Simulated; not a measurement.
# Collinear magnetic orders of GdAl2Ge2

Wanted: the moments of GdAl2Ge2 and the energy of each order that was tried.

Program: an electronic-structure code. Level of theory: PBE with U = 4.8 eV on Gd f; plane-wave spin-polarised DFT, collinear, default PAW files, self-consistent single point. Results are calculated unless marked as measured.

Report form: the programs' logs are mostly left out.

In doubt: couplings from runs with rigid moments are approximate, which bears on exchange couplings and what follows from them.

### Step 1. Set-up

Symmetry: C2/m, No. 12, monoclinic system. Conventional cell: a = 7.293 Å, b = 4.268 Å, c = 6.736 Å, α = 90.00°, β = 90.22°, γ = 90.00°. Nearest to Gd lie 6 Ge at 3.01 to 3.02 Å. Nearest to Al lie 4 Ge at 2.53 to 2.56 Å. Nearest to Ge lie 4 Al at 2.53 to 2.56 Å and 3 Gd at 3.01 to 3.02 Å. Farther neighbours are not listed.

### Step 2. Order 1, typed as ferro +

The density is converged from the given moments; the state reached depends on that start.

All moments start parallel, the simplest order.

Contents of input.yaml:

```yaml
crystal:
  lattice:
    - [3.6466220802, -2.1341314476, 0.0]
    - [3.6466220802, 2.1341314476, 0.0]
    - [-0.0260516523, 0.0, 6.7363629076]
  atoms:
    - { symbol: Gd, position: [0.0, 0.0, 0.5], spin: 7.0 }
    - { symbol: Al, position: [0.33201399, 0.33201399, 0.85824804] }
    - { symbol: Al, position: [0.66798601, 0.66798601, 0.14175196] }
    - { symbol: Ge, position: [0.33265577, 0.33265577, 0.23800659] }
    - { symbol: Ge, position: [0.66734423, 0.66734423, 0.76199341] }
magnetization:
  spin_polarized: true
kpoints:
  mp_grid: { grid: [12, 12, 8] }
hamiltonian:
  xc: pbe
  hubbard:
    sites: [{ species: Gd, l: f, u_eff: 4.8 }]
    projectors: ortho-atomic
scf:
  occupations: { method: fermi_dirac, width: 0.1 }
  lower_state_search: "off"
checkpoint:
  write: ground.run
  compress: false
  write_wavefunctions: false
  write_every: 100000
```

Run with:

```
dft run input.yaml --threads 4 --pin off --max-ram 8192MiB --backend cpu --events-out ev --progress --plain --runs-dir out
```

Run time: 31 s. Hardware: 4 threads of Intel Xeon 6975P-C (Granite Rapids), shared host; peak memory 2.1 GiB; 1.7 min of CPU time.

Site moment by atom:

| atom | site moment (μB) |
| --- | --- |
| Gd1 | 7.10 |
| Al2 | -0.01 |
| Al3 | -0.01 |
| Ge4 | -0.02 |
| Ge5 | -0.02 |

The run ends ferromagnetic, with moments up to 7.10 μB.

### Step 3. Run 2 (antiferro q=(1/2,1/2,0) +−)

Wavevectors q are in fractions of the reciprocal vectors of the first cell as typed.

Now an order with opposed moments, at the same cutoff and smearing.

This order needs a doubled cell of 10 atoms.

input.yaml, the sections that differ from step 2:

```yaml
crystal:
  lattice:
    - [7.2932441604, -4.2682628952, 0.0]
    - [7.2932441604, 0.0, 0.0]
    - [-0.0260516523, 0.0, 6.7363629076]
  atoms:
    - { symbol: Gd, position: [0.0, 0.0, 0.5], spin: 7.0 }
    - { symbol: Gd, position: [0.5, 0.0, 0.5], spin: -7.0 }
    - { symbol: Al, position: [0.0, 0.33201399, 0.85824804] }
    - { symbol: Al, position: [0.5, 0.33201399, 0.85824804] }
    - { symbol: Al, position: [0.0, 0.66798601, 0.14175196] }
    - { symbol: Al, position: [0.5, 0.66798601, 0.14175196] }
    - { symbol: Ge, position: [0.0, 0.33265577, 0.23800659] }
    - { symbol: Ge, position: [0.5, 0.33265577, 0.23800659] }
    - { symbol: Ge, position: [0.0, 0.66734423, 0.76199341] }
    - { symbol: Ge, position: [0.5, 0.66734423, 0.76199341] }
kpoints:
  mp_grid: { grid: [6, 12, 8] }
# magnetization, hamiltonian, scf, checkpoint: as in step 2
```

It took 32 s on 4 threads; peak memory 3.9 GiB.

Site moment by atom:

| atom | site moment (μB) |
| --- | --- |
| Gd1 | 7.09 |
| Gd2 | -7.09 |
| Al3 | 0.00 |
| Al4 | 0.00 |
| Al5 | 0.00 |
| Al6 | 0.00 |
| Ge7 | 0.00 |
| Ge8 | 0.00 |
| Ge9 | 0.00 |
| Ge10 | 0.00 |

The run ends antiferromagnetic, with moments up to 7.09 μB, 0.424 meV an atom above the first run in free energy.

### Step 4. Start 3: antiferro q=(0,1/2,0) +−

A self-consistent run from these starting moments shows which magnetic state they lead to.

This order needs a doubled cell of 10 atoms.

This run holds the same structure in another cell (a 8.450 → 4.225 Å, b 7.293 → 8.450 Å, γ 30.3 → 60.7°).

input.yaml, the sections that differ from step 3:

```yaml
crystal:
  lattice:
    - [3.6466220802, -2.1341314476, 0.0]
    - [7.2932441604, 4.2682628952, 0.0]
    - [-0.0260516523, 0.0, 6.7363629076]
  atoms:
    - { symbol: Gd, position: [0.0, 0.0, 0.5], spin: 7.0 }
    - { symbol: Gd, position: [0.0, 0.5, 0.5], spin: -7.0 }
    - { symbol: Al, position: [0.33201399, 0.166006995, 0.85824804] }
    - { symbol: Al, position: [0.33201399, 0.666006995, 0.85824804] }
    - { symbol: Al, position: [0.66798601, 0.333993005, 0.14175196] }
    - { symbol: Al, position: [0.66798601, 0.833993005, 0.14175196] }
    - { symbol: Ge, position: [0.33265577, 0.166327885, 0.23800659] }
    - { symbol: Ge, position: [0.33265577, 0.666327885, 0.23800659] }
    - { symbol: Ge, position: [0.66734423, 0.333672115, 0.76199341] }
    - { symbol: Ge, position: [0.66734423, 0.833672115, 0.76199341] }
kpoints:
  mp_grid: { grid: [12, 6, 8] }
# magnetization, hamiltonian, scf, checkpoint: as in step 3
```

Elapsed: 52 s, on 4 threads; peak memory 5.9 GiB; 3.4 min of CPU time.

Site moment by atom:

| atom | site moment (μB) |
| --- | --- |
| Gd1 | 7.10 |
| Gd2 | -7.10 |
| Al3 | 0.00 |
| Al4 | 0.00 |
| Al5 | 0.00 |
| Al6 | 0.00 |
| Ge7 | 0.00 |
| Ge8 | 0.00 |
| Ge9 | 0.00 |
| Ge10 | 0.00 |

The run ends antiferromagnetic, with moments up to 7.10 μB, 0.268 meV an atom above the first run in free energy.

### Step 5. Ranking

Lowest of the starts tried; no proof of the ground state. Ranking, by row:

| typed order | final state | order kept | energy over the lowest (meV an atom) | energy (meV a magnetic atom) | largest moment (μB) | net moment (μB a cell) | atoms |
| --- | --- | --- | --- | --- | --- | --- | --- |
| ferro + | ferromagnetic | yes | 0 | 0 | 7.099 | 7.191 | 5 |
| antiferro q=(0,1/2,0) +- | antiferromagnetic | yes | 0.268 | 1.34 | 7.097 | 0 | 10 |
| antiferro q=(1/2,1/2,0) +- | antiferromagnetic | yes | 0.424 | 2.119 | 7.095 | 0 | 10 |

### Step 6. Do the couplings give these energies?

Couplings from a run on the lowest state (rigid moments), for some of the shells:

| pair | distance (Å) | mean J (meV) | range within the shell (meV) |
| --- | --- | --- | --- |
| Gd–Gd | 4.23 | 0.149 | 0 |
| Gd–Gd | 4.27 | 0.0462 | 0 |
| Gd–Gd | 6.74 | 0.199 | 0 |
| Gd–Gd | 7.29 | -0.119 | 0 |
| Gd–Gd | 7.37 | -0.0202 | 0 |
| Gd–Gd | 7.94 | 0.0992 | 0 |
| Gd–Gd | 7.96 | 0.108 | 0 |
| Gd–Gd | 7.97 | 0.107 | 0 |
| Gd–Gd | 8.45 | -0.106 | 0 |
| Gd–Gd | 8.54 | -0.101 | 0 |
| Gd–Gd | 9.91 | -0.0278 | 0 |
| Gd–Gd | 9.95 | -0.101 | 0 |
| Gd–Gd | 9.97 | -0.0919 | 0 |
| Gd–Gd | 9.99 | -0.0284 | 0 |
| Gd–Gd | 10.79 | -0.0215 | 0 |
| Gd–Gd | 10.82 | -0.0254 | 0 |
| Gd–Gd | 10.87 | -0.0237 | 0 |
| Gd–Gd | 11.15 | 0.0361 | 0 |

With E = −Σ J e·e over ordered pairs, summed pair by pair out to 11.23 Å, the orders cost (meV a magnetic atom):

| typed order | self-consistent | from the couplings |
| --- | --- | --- |
| ferro + | 0.0 | 0.0 |
| antiferro q=(0,1/2,0) +- | 1.3 | 1.4 |
| antiferro q=(1/2,1/2,0) +- | 2.1 | 2.0 |

### Step 7. What came out

| Property | Result |
| --- | --- |
| lowest state found | ferromagnetic (typed ferro +) |
| largest site moment in that state | 7.10 μB |
| net moment a cell in that state | 7.19 μB |
| next state | antiferromagnetic, 1.34 meV a magnetic atom higher |

What this shows: Of the runs that finished, the ferromagnetic state from the start «ferro +» lies lowest, with moments up to 7.10 μB, 1.3 meV a magnetic atom below the next, an antiferromagnetic state. The two lowest states lie so close that the mesh, the functional or spin–orbit coupling could swap them. The moments on Gd change by no more than 1 % between the orders, so they keep their size. A coupling run on the lowest state with moments reads a negative rotation (-1.0 meV a cell at q = (0.25, 0.25, 0.00) of its cell, a point of a coarse mesh), so another order, collinear or not, may lie lower; for orders in the ranking the self-consistent energies outweigh this reading. The couplings rank the orders as the self-consistent runs do; the largest miss is 0.106 meV, on an order at 2.12 meV. These are free energies at a smearing of 0.1 eV.

Caveats: Only free energies at a smearing of 0.1 eV are compared; with states at the Fermi level the differences shift at zero width. Only the starts of this study were tried; further patterns, canted and longer-period orders are not in the ranking. The cell is a computed entry of a database, at its computed volume; whether it is the phase that this substance takes at low temperature was not checked, so the results belong to this structure alone. The program's own search for lower states was off in the run that this rests on. The 4f shell is half filled, so it carries no orbital moment to first order.

[Logs and program files are shortened in this print: banners, set-up blocks, solver, clock and traceback lines can be left out without a mark of their own.]

[Logs are printed without paths, hosts, clocks, repeated set-up lines and the standing remarks that a program may print on its own settings, such as how far it seeks lower states.]

[Hosts, paths, dates, database ids (printed as entryN), source tags and the programs' standing remarks are cut or masked in the printed files.]

[Where a cell is said to come from a database of computed structures, the database is the Materials Project.]
